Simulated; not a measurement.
# Si3N4 (P6_3/m): As_Si, q = 0, part 2 of 2

How does the lattice of Si3N4 (P6_3/m) respond to As_Si at charge 0, and which states lie at the filling edge? The model is a cell of 126 host atoms with 1 Si taken out and 1 As put in.

Plane-wave PAW DFT, PBEsol; relaxation and single points of a defect supercell.

So far: Set-up; Relaxation, PBEsol.

## 2. Relaxation, PBEsol (continued)

Level of this step: plane-wave PAW DFT, PBEsol; relaxation of all atoms of a defect supercell; PAW set soft_1.

Relaxation path:

```
step  energy less that of the first step (eV)  largest force component (eV/Å)
   1                                   0.0000                          5.1694
   2                                  -3.5933                          3.3903
   3                                  -5.6877                          0.6104
   4                                  -5.7986                          0.3569
   5                                  -5.8135                          0.1390
   6                                  -5.8179                          0.0959
   7                                  -5.8190                          0.0307
   8                                  -5.8192                          0.0071
```

The atoms that moved most (Å, from the sites as typed, ahead of the random displacement, the mean shift of all atoms taken out):

```
atom      dx      dy      dz  length
 N71  -0.069   0.099  -0.183   0.219
N113  -0.068   0.099   0.182   0.218
 N62   0.105  -0.110   0.001   0.152
As44   0.066   0.072   0.000   0.098
 N35   0.000   0.090  -0.022   0.092
N119   0.000   0.089   0.022   0.092
Si52   0.021  -0.078   0.000   0.081
Si47  -0.007   0.071  -0.034   0.079
```

The largest force component ends at 0.0071 eV/Å, within the tolerance of 0.02 eV/Å. The energy fell by 5.82 eV, counted from the randomly displaced start.

Neighbours of As44 at the end:

```
atom  distance (Å)
 N67         1.875
 N62         1.878
N113         1.916
 N71         1.916
 N83         2.949
Si86         2.958
 Si2         2.958
Si56         2.997
```

## 3. Single point on the relaxed structure

Defect states can disperse in a cell of this size, so the energy is taken again at a 2×2×2 shifted mesh, on the relaxed structure. This run also reports how far each state near the gap is spread, and the spin density at the nuclei.

The sampling is now a 2×2×2 shifted mesh.

File q0_M1.point/input.yaml:

```yaml
crystal:
  checkpoint: "../q0_M1.relax.run"
  host: checkpoint
basis:
  ecutwfc: 420
  xc_grid: 2
hamiltonian:
  xc: pbesol
  pseudopotentials: { kind: paw, paw: { folder: soft_1 }, xc_functional: pbe }
kpoints:
  mp_grid: { grid: [2, 2, 2], shift: [0.5, 0.5, 0.5] }
magnetization:
  spin_polarized: true
  initial_magnetization: 1
  spin_locking: { lock_magnetization: hard }
scf:
  occupations: { method: fermi_dirac, width: 0.01 }
  max_iter: 80
output:
  forces: true
  eigenvalues: true
  charged_corrections:
    epsilon: [4.29, 4.29, 4.37]
    static_epsilon: [8.29, 8.29, 8.25]
    defect_position: [0.352834, 0.473222, 0.583333]
  eigenstates: { localisation: true }
  populations: true
  efg: {}
checkpoint:
  read: "../q0_M1.relax.run"
  write: "../q0_M1.point.run"
  compress: false
  write_wavefunctions: false
  write_every: 100000
```

Started as:

```
$ dft run input.yaml --threads 4 --pin off --max-ram 15073MiB --backend cpu --events-out ev --progress --plain --runs-dir out
```

Numbers of over 12 decimals in the logs are rounded to 6 here.

Output:

```text
[...]
crystal.checkpoint: the structure is that of <dir>, a `relax` run, at its step 8: its result, under pbesol at a charge of 0 e; 126 atoms read, 0 with a starting moment; crystal.structure_sha256 for this input is
[...]
Crystal: 126 atoms, lattice volume = 1318.628 Å³
Basis set: ecut = 420 eV, 25805 PW (Γ), exchange–correlation on 180×180×120 points (8 copies of the dense FFT grid, shifted against one another)
Bands: 420, of which v1, the nominal top of the filled ones, is band 294 counted from 1 (293 counted from 0)
Symmetry: 1 space group operations
[...]
k-points: 4 of 8 (time reversal used)
[...]
Stability of the state it starts from, as read at its close in the collinear treatment: not read negative (Ritz values of 1 − χ₀K, real part plus size of imaginary part, from 0.98 to 1.4, by its mixing steps under no symmetry); [...]
Starting moments: Σ|m| = 1 μB on 126 of 126 sites; this step starts from the density that it was given
[...]
iter 1 solved again at ethr=1.24e-7 eV; its pass at ethr=3.10e-3 eV (dr2=7.28e-4 eV) is discarded
[...]
SCF iter   5: F=-65149.818944 eV  HF=-65149.818944 eV  |F-HF|=1.05e-9  |Δ(HF+E_count)|=   2.25e-8  Δρ=3.21e-7 (↑3.21e-7 ↓2.89e-7)  dr2=6.31e-9  dr2_m=3.99e-11  M=1.000 μB ∫|m|=1.084 μB  ethr=4.51e-12  ⟨swp⟩=3.1  Hψ=7641  notcnv=0
SCF 1 converged in 5 iterations: F = -65149.818944 eV  dr2 = 6.31e-9
[...]
SCF converged after 5 iterations
Magnetization: 1.0000 μB (294.0000 up, 293.0000 down)
Absolute magnetization: 1.0701 μB (∫|ρ↑−ρ↓|, with the PAW one-centre terms)
[...]
Per-site moments (μB) at R_I (Å): [(0.000110952, 0.713739), (0.00352885, 0.697104), (0.000113763, 0.712119), [... 123 left out ...]
Free energy (F): -65149.818944 eV
[...]
Internal energy: -65149.818944 eV  (E = F + TS)
E sigma→0 (E₀):  -65149.818944 eV
Fermi energy:    10.810184 (↑ 11.504153, ↓ 9.549675) eV
[...]
--- Forces (eV/Å), atoms counted from 1 ---
  atom   1  Si     0.00192627    -0.00065387     0.00010640
  atom   2  Si    -0.00033496    -0.00246477    -0.00102106
  [... 41 atoms left out ...]
  atom  44  As     0.00172207    -0.00313276    -0.00173021
  [... 4 atoms left out ...]
  atom  49  Si     0.00071681     0.00085449    -0.00131087
  [... 6 atoms left out ...]
  atom  56  Si     0.00093896     0.00163994     0.00024451
  [... 5 atoms left out ...]
  atom  62  N     -0.00165012    -0.00052674    -0.00016005
  [... 4 atoms left out ...]
  atom  67  N      0.00170765     0.00288645     0.00306698
  [... 3 atoms left out ...]
  atom  71  N     -0.00117191     0.00624712    -0.00680531
  [... 11 atoms left out ...]
  atom  83  N      0.00228793     0.00034269     0.00002793
  [... 2 atoms left out ...]
  atom  86  Si     0.00166302    -0.00062190     0.00110405
  [... 26 atoms left out ...]
  atom 113  N     -0.00487959     0.00351284     0.00579273
  [... 13 atoms left out ...]
  max |Σ_I F_I| component: 2.74e-5 eV/Å
--- PAW observables at the nuclei: V_zz in 10²¹ V/m², potentials from the cell's mean, atoms counted from 1 ---
  [... 2 lines on atoms farther from the defect left out ...]
  atom   2  Si V_zz =    +1.173049   η = 0.8962   by run symmetry: allowed
            electrostatic potential = -1360.120320 V   contact ρ = 12820.494704 e/Å³   contact ρ_s (e/Å³): all electrons +0.053957, valence +0.060253
  [... 82 lines on atoms farther from the defect left out ...]
  atom  44  As V_zz =    +2.215118   η = 0.8610   by run symmetry: allowed
[...]
atom  49  Si V_zz =    +1.037701   η = 0.5988   by run symmetry: allowed
[...]
atom  56  Si V_zz =    +1.191651   η = 0.1919   by run symmetry: allowed
[...]
atom  62  N  V_zz =    -5.623125   η = 0.6109   by run symmetry: allowed
[...]
atom  67  N  V_zz =    -6.298424   η = 0.5566   by run symmetry: allowed
[...]
atom  71  N  V_zz =    -5.080811   η = 0.5086   by run symmetry: allowed
[...]
atom  83  N  V_zz =    -4.440009   η = 0.0313   by run symmetry: allowed
[...]
atom  86  Si V_zz =    +1.167736   η = 0.9028   by run symmetry: allowed
[...]
atom 113  N  V_zz =    -5.086489   η = 0.5087   by run symmetry: allowed
[...]
--- Band table (eV; the first three rows and the last of 8) ---
[...]
[... further k-points left out ...]
--- Löwdin populations: 126 sites ---
  site symbol       q [e]    m [muB]
     0     Si      2.6438     0.0003
     1     Si      2.6567     0.0100
  [... 41 atoms left out ...]
    43     As     13.7412     0.3151
  [... 4 atoms left out ...]
    48     Si      2.6522     0.0072
  [... 6 atoms left out ...]
    55     Si      2.6518     0.0015
  [... 5 atoms left out ...]
    61      N      5.8631     0.1113
  [... 4 atoms left out ...]
    66      N      5.8580     0.0387
  [... 3 atoms left out ...]
    70      N      5.8688     0.1886
  [... 11 atoms left out ...]
    82      N      5.8966    -0.0009
  [... 2 atoms left out ...]
    85     Si      2.6568     0.0100
  [... 26 atoms left out ...]
   112      N      5.8688     0.1880
  [... 13 atoms left out ...]
  spilling = 0.013836 (of n_electrons = 587.000000)
```

It took 7.6 min on 4 threads of Arm Neoverse V1, shared host; peak memory 10 GiB; 30 min of CPU time.

In the SCF lines HF is the Harris–Foulkes energy and dr2 the Hartree energy of the density residual, in eV; the loop may stop once dr2 is under the threshold and the program's other checks hold. Hψ counts applications of the Hamiltonian.

Under PBEsol at a 2×2×2 shifted mesh the largest force component on this structure is 0.01 eV/Å.

From eigenstates.tsv, first k-point; energies on the run's zero. The participation number counts the atoms that a state is spread over, of 126; bands count from 0.

```
spin  band  energy (eV)  occupation  participation  largest share on  share
down   287        7.677        1.00           61.8               N70   0.03
down   288        7.693        1.00           61.2              N126   0.03
down   289        7.829        1.00           29.3               N23   0.07
down   290        7.840        1.00           31.4               N22   0.07
down   291        7.904        1.00           80.1               N25   0.02
down   292        7.957        1.00           58.6               N63   0.03
down   293       11.044        0.00            7.7              As44   0.24
down   294       12.622        0.00           20.4              As44   0.18
down   295       12.639        0.00           47.6              As44   0.09
down   296       12.748        0.00           97.9              Si59   0.02
down   297       12.867        0.00           92.0              As44   0.04
  up   288        7.685        1.00           62.7               N72   0.03
  up   289        7.816        1.00           27.8               N24   0.07
  up   290        7.835        1.00           30.3               N22   0.07
  up   291        7.896        1.00           79.9              N122   0.02
  up   292        7.950        1.00           57.4               N63   0.03
  up   293       10.571        1.00            7.1              As44   0.25
  up   294       12.450        0.00           13.1              As44   0.23
  up   295       12.575        0.00           34.5              As44   0.12
  up   296       12.739        0.00           97.5              Si59   0.02
  up   297       12.845        0.00          103.7              As44   0.03
  up   298       12.993        0.00           69.2              As44   0.07
```

Under PBEsol at the first k-point of a 2×2×2 shifted mesh, the highest filled state is spin up, spread over 7 of 126 atoms, and the lowest empty one, 0.47 eV above it, is spin down, spread over 8 of 126 atoms.

Valence electrons by atom (Löwdin), nearest atoms first, with the excess over far atoms of the same element, which can also hold differences between inequivalent host sites (the log counts sites from 0):

```
atom  distance from the centre (Å)  electrons  excess
As44                          0.09     13.741       -
 N67                          1.78      5.858  -0.047
 N62                          1.89      5.863  -0.042
 N71                          1.94      5.869  -0.036
N113                          1.95      5.869  -0.036
 Si2                          2.95      2.657   0.013
Si86                          2.96      2.657   0.013
 N83                          3.04      5.897  -0.008
```

The largest moments in the atoms' spheres: As44 0.14, N71 0.14, N113 0.14, N62 0.09, N67 0.04, N29 0.01 μB.

Isotropic hyperfine couplings from the contact spin densities (Fermi contact term with core polarisation, no dipolar part), the largest:

```
atom  isotope  distance from the centre (Å)  contact spin density (e/Å³)  A (MHz)
As44     75As                          0.09                         49.4   5619.6
 N71      14N                          1.94                         1.62     77.6
N113      14N                          1.95                         1.62     77.4
 N62      14N                          1.89                         1.13     54.1
 N67      14N                          1.78                        0.554     26.5
Si52     29Si                          3.09                        0.103    -13.6
 N29      14N                          4.47                        0.172      8.3
 Si5     29Si                          5.14                       0.0610     -8.0
Si86     29Si                          2.96                       0.0545     -7.2
 Si2     29Si                          2.95                       0.0540     -7.1
```

From the caveats of place-levels on the PBEsol run of this state at a 2×2×2 shifted mesh, each cut to its opening words:

- charge 0 (1 μB): flagged: stability check not made

## 4. What came out

```json
{
  "charge": "0",
  "total moment": "1.00 μB, locked in the input",
  "energy gained in the first finished relaxation of this state as set up": "5.82 eV, from the randomly displaced start",
  "largest displacement from the ideal sites": "0.22 Å",
  "neighbours of As44": "N 1.88, N 1.88, N 1.92, N 1.92, N 2.95, Si 2.96, Si 2.96, Si 3.00 Å",
  "move of As44 off its site": "0.10 Å",
  "highest filled state at the first k-point": "spin up, spread over 7 of 126 atoms",
  "lowest empty state at the first k-point": "0.47 eV above it, spin down, spread over 8 of 126 atoms",
  "largest moment in an atom's sphere": "0.14 μB on As44; 2 others come within a tenth of that",
  "largest contact hyperfine coupling": "5620 MHz (75As, As44)"
}
```

**Reading.** At charge 0 the cell relaxes by 5.82 eV from its start (a figure that depends in part on that start) in its first finished relaxation; after the last one (PBEsol) atoms stand up to 0.22 Å from the ideal sites; at the first k-point the highest filled state is spread over 7 of 126 atoms and the lowest empty one lies 0.47 eV above it. place-levels (PBEsol) holds charge 0 at 1 μB, and puts (+1/0) at 2.66 eV (no change of the lowest state) and (0/−1) at 2.35 eV (no change of the lowest state) above the valence top, with a gap of 4.19 eV. The energy fell by 5.819 eV from the randomly displaced start; against the sites as typed, N71 ends farthest off, by 0.22 Å, once the mean shift is taken out. Limits: the images are only 8.7 Å apart; PBEsol makes the gap too small and tends to spread out bound carriers.

[Logs are printed without paths, hosts, clocks, repeated set-up lines and the standing remarks that a program may print on its own settings, such as how far it seeks lower states.]

[Hosts, paths, dates, database ids (printed as entryN), source tags and the programs' standing remarks are cut or masked in the printed files.]

[A defect's name tells the site on which it was built; relaxed atoms can leave that site.]

[For some hosts the program warned that the k-mesh of the response run may be too coarse for force constants and the static dielectric constant; such warnings are not shown here.]
